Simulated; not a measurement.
# BrNO (P2_1/c): G0W0 levels on several kinds of atomic data

Wanted: the error that frozen cores and pseudisation leave in GW for BrNO (P2_1/c).

Method: G0W0 on PBE, plane waves, several kinds of atomic data.

**1. The structure**

Symmetry: P2_1/c, No. 14, monoclinic system. The conventional cell has a = 6.493 Å, b = 6.262 Å, c = 7.954 Å, α = 90.00°, β = 124.54°, γ = 90.00°. Nearest to Br lie 1 N at 2.45 Å. N has 1 O at 1.13 Å nearest. O has 1 N at 1.13 Å nearest. Farther neighbours and most contacts between anions are not listed.

Coordinates:

```xyz
12
Lattice="6.4929 0.0000 0.0000 0.0000 6.2616 0.0000 -4.5099 0.0000 6.5524" Properties=species:S:1:pos:R:3 pbc="T T T"
Br    4.9787    4.0889    0.4541
Br   -0.7408    0.9581    2.8221
Br   -2.9957    2.1727    6.0983
Br    2.7237    5.3035    3.7303
N     3.1857    1.1024    2.4801
N     1.0522    4.2332    0.7961
N    -1.2027    5.1592    4.0723
N     0.9307    2.0284    5.7563
O     2.7082    2.0118    2.9451
O     1.5297    5.1426    0.3311
O    -0.7253    4.2498    3.6073
O     0.4532    1.1190    6.2213
```

The cell is the Materials Project's (PBE, PBE+U or r2SCAN) relaxed one; the ions were relaxed with PBE or PBE+U in the database cell.

**2. PAW set soft_1 data**

G0W0 replaces the xc potential by the self-energy, built once from these orbitals. Only a window of levels is corrected, while the sums run over the empty bands that the input names. This step takes PAW set soft_1 files.

This step: G0W0 on PBE, plane waves, PAW; PAW set soft_1.

File input.yaml:

```yaml
crystal:
  lattice:
    - [6.492868, 0.0, 0.0]
    - [0.0, 6.261619, 0.0]
    - [-4.509926, 0.0, 6.5524]
  atoms:
    - { symbol: Br, position: [0.8149301451, 0.6530081721, 0.069303501] }
    - { symbol: Br, position: [0.1850698549, 0.1530081721, 0.430696499] }
    - { symbol: Br, position: [0.1850698549, 0.3469918279, 0.930696499] }
    - { symbol: Br, position: [0.8149301451, 0.8469918279, 0.569303501] }
    - { symbol: "N", position: [0.7535491535, 0.1760575919, 0.3784998518] }
    - { symbol: "N", position: [0.2464508465, 0.6760575919, 0.1215001482] }
    - { symbol: "N", position: [0.2464508465, 0.8239424081, 0.6215001482] }
    - { symbol: "N", position: [0.7535491535, 0.3239424081, 0.8784998518] }
    - { symbol: O, position: [0.7293037313, 0.3212916127, 0.4494705311] }
    - { symbol: O, position: [0.2706962687, 0.8212916127, 0.0505294689] }
    - { symbol: O, position: [0.2706962687, 0.6787083873, 0.5505294689] }
    - { symbol: O, position: [0.7293037313, 0.1787083873, 0.9494705311] }
kpoints:
  mp_grid: { grid: [2, 2, 2] }
hamiltonian:
  xc: pbe
  pseudopotentials: { kind: paw, paw: { folder: soft_1 } }
scf:
  occupations: { method: fixed }
gw:
  n_empty_bands: 1002
  ecut_chi: 140.0
  qp_bands: [v6, c3]
  qp_kpoints: [[0, 0, 0]]
  screening: { model: contour_deformation }
```

Launch:

```bash
$ dft run input.yaml --threads 2 --pin off --max-ram 92160MiB --backend cuda --events-out ev --progress --plain --runs-dir out --devices 1 --max-vram 13GiB
```

Numbers of over 12 decimals in the logs are rounded to 6 here.

Output:

```text
GPUs: using 1 of 1 available (devices: 1).
Engine: dft, x86_64-unknown-linux-gnu
Pseudopotentials: kind: paw
Pseudopotential: Br, paw, valence charge 7, recommended cutoff 420 eV (normal), soft_1/Br.paw
Pseudopotential: N, paw, valence charge 5, recommended cutoff 420 eV (normal), soft_1/N.paw
Pseudopotential: O, paw, valence charge 6, recommended cutoff 420 eV (normal), soft_1/O.paw
Functional definition: PBE
  parameter kappa = 0.804
  parameter beta = 0.066725
  exchange = pbe_x(kappa = kappa, mu = beta*pi^2/3)
  correlation = pbe_c(beta = beta)
device memory: the entry about to start is reckoned to put 2.8 GiB on a device that reports 68.7 GiB free (of which the cap on the GPU budget leaves the run 13.0 GiB)
GPU FFT provider: cuFFT
GPU libraries: cuBLAS 13.8.2, cuFFT 12.4.0, cuSOLVER 12.3.4
Crystal: 12 atoms, lattice volume = 266.393 Å³
Basis set: ecut = 420 eV, 5195 PW (Γ)
Bands: 48, of which v1, the nominal top of the filled ones, is band 36 counted from 1 (35 counted from 0)
Symmetry: 4 space group operations
Space group: P21/c (ITA 14), of the structure as read, at distance tolerance 6.4e-5 Å
k-points: 8
Non-local potential: Br, projectors of the file, l = 0: 2, l = 1: 2, l = 2: 2
Non-local potential: N, projectors of the file, l = 0: 2, l = 1: 2, l = 2: 1
Non-local potential: O, projectors of the file, l = 0: 2, l = 1: 2, l = 2: 1
PAW form: soft (Blöchl's): semilocal exchange-correlation on the pseudo side does not see the compensation charge
PAW one-centre angular grid: Br, 110 points (default); XC on 64 Gauss nodes
PAW one-centre angular grid: N, 110 points (default); XC on 64 Gauss nodes
PAW one-centre angular grid: O, 110 points (default); XC on 64 Gauss nodes
Initial density: superposition of atomic densities (chi_scale 0.1, normalization cell, long waves kept (reshape's long-wave potential 0.05 eV rms))
Initial wavefunctions: pseudopotential atomic-orbital guess
GPU buffer pool allocated for 109350 grid points (all kernels)
GPU transforms: local potential and band sums: pruned to the plane-wave sphere, on 45×45×54
Functional: x = pbe(κ = 0.804, μ = 0.219515), c = pbe(β = 0.066725)
SCF iter   1: F=—  HF=-14931.104363 eV  |F-HF|=—  |Δ(HF+E_count)|=         —  Δρ=6.62e-2  dr2=1.40e1  ethr=3.10e-3  ⟨swp⟩=4.0  Hψ=1405  notcnv=0  defer=32
preconditioner: auto → Resta (q_TF=auto, 2.194 Å⁻¹)  ε∞=3.9  [insulator: Δε(μ)=2.940 eV  Ē_g=10.626 eV  n_scr=44 (ndim 8)  ℏωp=18.2 eV  f_vac=0.053  ε∞_Penn≈3.9]
SCF iter   2: F=—  HF=-14928.366473 eV  |F-HF|=—  |Δ(HF+E_count)|=    2.74e0  Δρ=4.33e-2  dr2=2.83e0  ethr=3.10e-3  ⟨swp⟩=3.0  Hψ=773  notcnv=0  defer=79
SCF iter   3: F=—  HF=-14927.997267 eV  |F-HF|=—  |Δ(HF+E_count)|=   3.69e-1  Δρ=1.83e-2  dr2=9.93e-1  ethr=3.10e-3  ⟨swp⟩=2.0  Hψ=800  notcnv=0  defer=32
SCF iter   4: F=—  HF=-14927.848598 eV  |F-HF|=—  |Δ(HF+E_count)|=   1.49e-1  Δρ=7.13e-3  dr2=1.31e-1  ethr=1.38e-3  ⟨swp⟩=2.0  Hψ=494  notcnv=0  defer=80
SCF iter   5: F=—  HF=-14927.833723 eV  |F-HF|=—  |Δ(HF+E_count)|=   1.49e-2  Δρ=2.53e-3  dr2=1.77e-2  ethr=1.82e-4  ⟨swp⟩=2.9  Hψ=732  notcnv=0  defer=80
SCF iter   6: F=—  HF=-14927.836415 eV  |F-HF|=—  |Δ(HF+E_count)|=   2.69e-3  Δρ=9.26e-4  dr2=4.74e-3  ethr=2.46e-5  ⟨swp⟩=3.0  Hψ=601  notcnv=0  defer=80
SCF iter   7: F=—  HF=-14927.836791 eV  |F-HF|=—  |Δ(HF+E_count)|=   3.77e-4  Δρ=1.82e-4  dr2=1.16e-4  ethr=6.58e-6  ⟨swp⟩=2.9  Hψ=532  notcnv=0  defer=80
SCF iter   8: F=—  HF=-14927.836935 eV  |F-HF|=—  |Δ(HF+E_count)|=   1.44e-4  Δρ=5.48e-5  dr2=1.02e-5  ethr=1.61e-7  ⟨swp⟩=2.0  Hψ=569  notcnv=0  defer=32
SCF iter   9: F=—  HF=-14927.836949 eV  |F-HF|=—  |Δ(HF+E_count)|=   1.33e-5  Δρ=1.08e-5  dr2=3.98e-7  ethr=1.42e-8  ⟨swp⟩=2.0  Hψ=608  notcnv=0  defer=32
SCF iter  10: F=-14927.836949 eV  HF=-14927.836949 eV  |F-HF|=8.58e-9  |Δ(HF+E_count)|=   4.39e-7  Δρ=1.90e-6  dr2=1.05e-8  ethr=1.39e-10  ⟨swp⟩=12.5  Hψ=1497  notcnv=0
SCF 1 converged in 10 iterations: F = -14927.836949 eV  dr2 = 1.05e-8
[...]
device memory: the entry about to start is reckoned to put 3.4 GiB on a device that reports 66.3 GiB free (of which the cap on the GPU budget leaves the run 13.0 GiB)
NSCF: frozen V_eff on 8 k-points
[...]
device memory: the entry about to start is reckoned to put 6.2 GiB on a device that reports 66.3 GiB free (of which the cap on the GPU budget leaves the run 13.0 GiB)
NSCF: frozen V_eff on 8 k-points
G₀W₀ screening: q 1/8
[... further progress lines ...]
device memory: the entry about to start is reckoned to put 1.1 GiB on a device that reports 55.2 GiB free (of which the cap on the GPU budget leaves the run 13.0 GiB)
NSCF: frozen V_eff on 1 k-points
device memory: the entry about to start is reckoned to put 1.1 GiB on a device that reports 55.2 GiB free (of which the cap on the GPU budget leaves the run 13.0 GiB)
NSCF: frozen V_eff on 1 k-points
SCF converged after 10 iterations
Free energy (F): -14927.836949 eV
Harris-Foulkes:  -14927.836949 eV  (|F-HF|=8.58e-9)
Internal energy: -14927.836949 eV  (E = F + TS)
E sigma→0 (E₀):  -14927.836949 eV
Fermi energy:    0.675154 eV
--- Per-component energies (eV) ---
  E_band       = -554.313820
  E_kinetic    = 1666.725245
  E_local      = -4370.862645  (includes V_loc(G=0)·N_el)
  E_nonlocal   = 565.818878
  E_hartree    = 1461.682112
  E_xc         = -1288.091696
  E_vxc        = -1069.667347  (∫ρ·V_xc dr)
  E_paw        = -10412.382175  (= ΣΔE_a)
  E_vpaw       = -269.697580  (= ΣTr[D̂ρ^β])
  E_aug_tail   = 0.005967  (compensation charges beyond the density's cutoff)
  E_ewald      = -2550.732635
  E_smearing   = -0.000000  (= −TS)
  E_closure    = -0.000000  (closes the sum)
  Σ components = -14927.836949   (vs F -14927.836949, Δ=0.00e0)
--- Band table (eV; the first three rows and the last of 8) ---
  k-point 0: bands = [... 32 lower, 0.2478, 0.4264, 0.4920, 0.6752, 2.1548, 2.3646, 2.5353, 2.6121, ... 8 higher]
  k-point 1: bands = [... 32 lower, 0.3136, 0.3136, 0.5938, 0.5938, 2.2528, 2.2528, 2.7212, 2.7212, ... 8 higher]
  k-point 2: bands = [... 32 lower, 0.3153, 0.3153, 0.6384, 0.6384, 2.3129, 2.3129, 2.5673, 2.5673, ... 8 higher]
  k-point 7: bands = [... 32 lower, 0.1547, 0.1547, 0.4160, 0.4160, 2.2338, 2.2338, 2.7673, 2.7673, ... 8 higher]
--- G₀W₀: contour deformation, 7 samples at zero and on the imaginary axis and 1 off it, 8 q-points, 1002 empty bands' worth ---
  eigenvalues of the whole cell's RPA ε∞ on this k-mesh (on a slab, of 1 + 4πα/V) = 3.1244, 4.1710, 4.7753; static W/v taken at q = 0 is 0.248342
  `?` marks the rows in doubt; gw_qp.tsv's column doubts and the gw_qp event give each row's grounds
    ik  band        ε_KS         Σx   Σc(E_QP)       V_xc       Z   E_QP_lin       E_QP  E_QP is
     0    31     -0.0534   -19.0033     3.1796   -14.9710  0.6356    -0.9893    -0.9061  root
     0    32      0.2147   -19.4947     2.2952   -16.4545  0.6569    -0.5705    -0.5302  root
     0    33      0.2478   -19.7487     2.5558   -16.3963  0.6568    -0.5971    -0.5489  root
     0    34      0.4264   -19.6439     3.0282   -15.6800  0.6609    -0.5830    -0.5093  root
     0    35      0.4920   -19.7010     2.3053   -16.6083  0.6612    -0.3395    -0.2954  root
     0    36      0.6752   -19.8244     2.4697   -16.5262  0.6671    -0.2006    -0.1533  root
     0    37      2.1548   -12.4219    -4.5941   -17.9792  0.6249     3.1957     3.1181  root
     0    38      2.3646   -12.1386    -4.6242   -17.6627  0.6231     3.3320     3.2646  root
     0    39      2.5353   -13.0744    -4.9100   -18.9075  0.5998     3.5575     3.4584  root ?
```

It took 25 s on 1 × NVIDIA H100 80GB HBM3 (shared by 6 runs) with 2 threads of AMD EPYC 7R13 (Zen 3), shared host; peak memory 2.3 GiB.

In the SCF lines HF is the Harris–Foulkes energy and dr2 the Hartree energy of the density residual, in eV; the loop may stop once dr2 is under the threshold and the program's other checks hold. Hψ counts applications of the Hamiltonian.

Numbers from this step:

```yaml
bands_summed: 1038
rpa_eps_infinity_on_this_mesh_eigenvalues: 3.124, 4.171, 4.775
plane_waves_in_the_screening_matrix: 993
q_points_in_the_mesh: 8
least_direct_g0w0_gap_on_the_computed_points: 3.271 eV
```

**3. Hard PAW data**

This step: G0W0 on PBE, plane waves, PAW.

Edit input.yaml of step 2 so:

```diff
@@ -22,3 +22,3 @@
   xc: pbe
-  pseudopotentials: { kind: paw, paw: { folder: soft_1 } }
+  pseudopotentials: { kind: paw, source: dft }
 scf:
```

Output:

```text
GPUs: using 1 of 1 available (devices: 1).
[...]
GPU FFT provider: cuFFT
GPU libraries: cuBLAS 13.8.2, cuFFT 12.4.0, cuSOLVER 12.3.4
Crystal: 12 atoms, lattice volume = 266.393 Å³
Basis set: ecut = 930 eV, 17159 PW (Γ)
Bands: 68, of which v1, the nominal top of the filled ones, is band 56 counted from 1 (55 counted from 0)
Symmetry: 4 space group operations
[...]
k-points: 8
[...]
GPU buffer pool allocated for 486000 grid points (all kernels)
[...]
SCF iter   1: F=—  HF=-28347.973825 eV  |F-HF|=—  |Δ(HF+E_count)|=         —  Δρ=7.49e-2  dr2=1.90e1  ethr=3.10e-3  ⟨swp⟩=4.0  Hψ=1840  notcnv=0  defer=68
[...]
SCF iter  11: F=-28343.009411 eV  HF=-28343.009411 eV  |F-HF|=1.15e-8  |Δ(HF+E_count)|=   7.38e-8  Δρ=2.77e-6  dr2=2.47e-8  ethr=8.93e-11  ⟨swp⟩=11.9  Hψ=2027  notcnv=0
SCF 1 converged in 11 iterations: F = -28343.009411 eV  dr2 = 2.47e-8
[...]
NSCF: frozen V_eff on 8 k-points
[...]
G₀W₀ screening: q 1/8
[... further progress lines ...]
[...]
SCF converged after 11 iterations
Free energy (F): -28343.009411 eV
[...]
Internal energy: -28343.009411 eV  (E = F + TS)
E sigma→0 (E₀):  -28343.009411 eV
Fermi energy:    1.733381 eV
[...]
--- Band table (eV; the first three rows and the last of 8) ---
  k-point 0: bands = [... 52 lower, 1.3067, 1.4862, 1.5506, 1.7334, 3.2232, 3.4327, 3.6056, 3.6822, ... 8 higher]
  k-point 1: bands = [... 52 lower, 1.3722, 1.3722, 1.6520, 1.6520, 3.3210, 3.3210, 3.7919, 3.7919, ... 8 higher]
  k-point 2: bands = [... 52 lower, 1.3751, 1.3751, 1.6970, 1.6970, 3.3817, 3.3817, 3.6358, 3.6358, ... 8 higher]
  k-point 7: bands = [... 52 lower, 1.2143, 1.2143, 1.4747, 1.4747, 3.3025, 3.3025, 3.8361, 3.8361, ... 8 higher]
[...]
0    51      1.0062   -19.0026     3.1669   -14.9676  0.6373     0.0517     0.1380  root
     0    52      1.2738   -19.4916     2.2807   -16.4451  0.6585     0.4652     0.5080  root
     0    53      1.3067   -19.7472     2.5406   -16.3898  0.6584     0.4390     0.4899  root
     0    54      1.4862   -19.6434     3.0129   -15.6785  0.6625     0.4579     0.5343  root
     0    55      1.5506   -19.6988     2.2913   -16.6008  0.6629     0.6975     0.7439  root
     0    56      1.7334   -19.8237     2.4541   -16.5225  0.6687     0.8368     0.8863  root
     0    57      3.2232   -12.3889    -4.6053   -17.9384  0.6264     4.2403     4.1674  root
     0    58      3.4327   -12.1047    -4.6350   -17.6212  0.6246     4.3774     4.3142  root
     0    59      3.6056   -13.0441    -4.9213   -18.8706  0.6012     4.6036     4.5108  root
```

It took 36 s on 1 × NVIDIA H100 80GB HBM3 (shared by 6 runs) with 2 threads; peak memory 4.4 GiB.

Numbers from this step:

```
bands summed                                 : 1058
RPA ε∞ on this mesh (eigenvalues)            : 3.119, 4.162, 4.758
plane waves in the screening matrix          : 993
q-points in the mesh                         : 8
least direct G0W0 gap on the computed points : 3.281 eV
```

**4. Norm-conserving data**

This step: G0W0 on PBE, plane waves, norm-conserving pseudopotentials.

Edit input.yaml of step 3 so:

```diff
@@ -22,3 +22,3 @@
   xc: pbe
-  pseudopotentials: { kind: paw, source: dft }
+  pseudopotentials: { kind: nc }
 scf:
```

Output:

```text
GPUs: using 1 of 1 available (devices: 1).
[...]
GPU FFT provider: cuFFT
GPU libraries: cuBLAS 13.8.2, cuFFT 12.4.0, cuSOLVER 12.3.4
Crystal: 12 atoms, lattice volume = 266.393 Å³
Basis set: ecut = 1240 eV, 26409 PW (Γ)
Bands: 48, of which v1, the nominal top of the filled ones, is band 36 counted from 1 (35 counted from 0)
Symmetry: 4 space group operations
[...]
k-points: 8
[...]
0    34      0.4317   -19.5846     3.0143   -15.6711  0.6605    -0.5344    -0.4674  root
     0    35      0.4975   -19.6532     2.2948   -16.6017  0.6609    -0.2993    -0.2592  root
     0    36      0.6797   -19.7739     2.4598   -16.5204  0.6668    -0.1568    -0.1140  root
     0    37      2.1554   -12.3918    -4.6002   -17.9386  0.6249     3.1766     3.1021  root
     0    38      2.3654   -12.1074    -4.6305   -17.6253  0.6230     3.3182     3.2529  root
     0    39      2.5379   -13.0452    -4.9162   -18.8688  0.5995     3.5405     3.4453  root ?
[key lines of the parts left out:]
SCF converged after 10 iterations
Free energy (F): -5155.764516 eV
Fermi energy:    0.679699 eV
```

The job ended after 53 s (1 × NVIDIA H100 80GB HBM3 (shared by 6 runs) with 2 threads; peak memory 5.7 GiB; 87 s of CPU time).

This step gave:

| Item | Value |
| --- | --- |
| bands summed | 1038 |
| RPA ε∞ on this mesh (eigenvalues) | 3.135, 4.176, 4.775 |
| plane waves in the screening matrix | 993 |
| least direct G0W0 gap on the computed points | 3.216 eV |

**5. The levels at Γ**

PBE levels at Γ, in eV from the top filled level at Γ, which need not be the valence top:

| band | PAW set soft_1 | hard PAW | norm-conserving |
| --- | --- | --- | --- |
| v6 | -0.729 | -0.727 | -0.727 |
| v5 | -0.461 | -0.460 | -0.465 |
| v4 | -0.427 | -0.427 | -0.432 |
| v3 | -0.249 | -0.247 | -0.248 |
| v2 | -0.183 | -0.183 | -0.182 |
| v1 | 0.000 | 0.000 | 0.000 |
| c1 | 1.480 | 1.490 | 1.476 |
| c2 | 1.689 | 1.699 | 1.686 |
| c3 | 1.860 | 1.872 | 1.858 |

G0W0 levels at Γ, in eV from the top filled level at Γ, which need not be the valence top:

| band | PAW set soft_1 | hard PAW | norm-conserving |
| --- | --- | --- | --- |
| v6 | -0.753 | -0.748 | -0.756 |
| v5 | -0.377 | -0.378 | -0.390 |
| v4 | -0.396 | -0.396 | -0.405 |
| v3 | -0.356 | -0.352 | -0.353 |
| v2 | -0.142 | -0.142 | -0.145 |
| v1 | 0.000 | 0.000 | 0.000 |
| c1 | 3.271 | 3.281 | 3.216 |
| c2 | 3.418 | 3.428 | 3.367 |
| c3 | 3.612 | 3.624 | 3.559 |

Times are wall times on 1 × NVIDIA H100 80GB HBM3 (shared by 6 runs) with 2 threads of AMD EPYC 7R13 (Zen 3), shared host, good to a factor of about two.

| data | cutoff (eV) | plane waves | electrons | time | host memory (GiB) |
| --- | --- | --- | --- | --- | --- |
| PAW set soft_1 | 420 | 5195 | 72.0 | 25 s | 2.3 |
| hard PAW | 930 | 17159 | 112.0 | 36 s | 4.4 |
| norm-conserving | 1240 | 26409 | 72.0 | 53 s | 5.7 |

**6. What came out**

```json
{"PAW set soft_1": "direct gap at Γ 3.27 eV (start 1.48 eV)", "hard PAW": "direct gap at Γ 3.28 eV (start 1.49 eV)", "norm-conserving": "direct gap at Γ 3.22 eV (start 1.48 eV)", "settings": "2×2×2 mesh, 1002 empty bands, screening to 140 eV"}
```

Against the hard PAW run, the direct G0W0 gap at Γ differs by −0.01 eV (PAW set soft_1) and −0.06 eV (norm-conserving), and the starting gap by −0.01 and −0.01 eV. The largest difference in any level is −0.07 eV, for c3 on norm-conserving data. All runs share mesh, empty bands and screening cutoff, which are modest; harder data converge more slowly in bands, so part of the differences is basis error. The many-body steps are scalar-relativistic: spin-orbit coupling is not in them.

[Paths, hosts, dates, memory and timing lines, banners, echoed tables and standing remarks are left out of the program output.]

[Logs are printed without paths, hosts, clocks, repeated set-up lines and the standing remarks that a program may print on its own settings, such as how far it seeks lower states.]

[Runs of the session that timed out or met a known fault of the program may be left out.]

[Cells called generated may have been cut or substituted from an entry of the Crystallography Open Database or the Materials Project.]

[Hosts, paths, dates, database ids (printed as entryN), source tags and the programs' standing remarks are cut or masked in the printed files.]
